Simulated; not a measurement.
Entries from a set of simulations; values are calculated unless marked as measured.

## Optical response of a layer of MnSO (model structure)

The cell holds 3 atoms: 1 Mn, 1 S and 1 O. Its edges and angles: a = 3.082 Å, b = 3.082 Å, c = 28.085 Å, α = 90.0°, β = 90.0°, γ = 60.0°. The O of the upper face replaced by S in a single layer of MnO2; then relaxed. Vacuum lies along c.

```
method                                                : DFT, PBE, plane-wave PAW, default files, scalar-relativistic, independent-particle optical response without local fields (and 2 further levels or steps)
program                                               : unnamed code
settings of one run                                   : response mesh 18×18×1, line width 0.05 eV, cutoff 420 eV, Gaussian occupations, smearing width 0.02 eV, geometry relaxed, collinear spin, starting moments 4 0 0 μB
cost                                                  : 3 runs, 48 s in all on 4 threads of Intel Xeon 6975P-C (Granite Rapids), shared host (the runs of this entry)
notes                                                 : The run is spin-polarised, with a total moment of 3.00 μB a cell (absolute 3.21). Values taken over the cell’s volume include its vacuum. The program’s warnings: optics gap not shown off mesh. Excitons and phonon-assisted transitions are missing, and so are local fields; PBE gaps are as a rule too small, which pulls the onset down and the polarisability up. The magnetic state comes from one start and need not be the lowest.
gap on the path                                       : 0.314 eV
static polarisability along x                         : 7.49 Å
onset (0.5 % absorbance, or the direct gap if higher) : 0.741 eV
strongest absorbance peak                             : 3.95 eV
peak absorbance                                       : 16.0 %
```

At this level (PBE, independent particles) the MnSO sheet has a static in-plane polarisability of 7.49 Å and absorbs 6.2 % of green light at normal incidence. In the base run the highest peak of the absorbance is 16.0 % of normally incident light, at 3.95 eV (E ∥ x, up to 10 eV).

[Logs are printed without paths, hosts, clocks, repeated set-up lines and the standing remarks that a program may print on its own settings, such as how far it seeks lower states.]

[Hosts, paths, dates, database ids (printed as entryN), source tags and the programs' standing remarks are cut or masked in the printed files.]
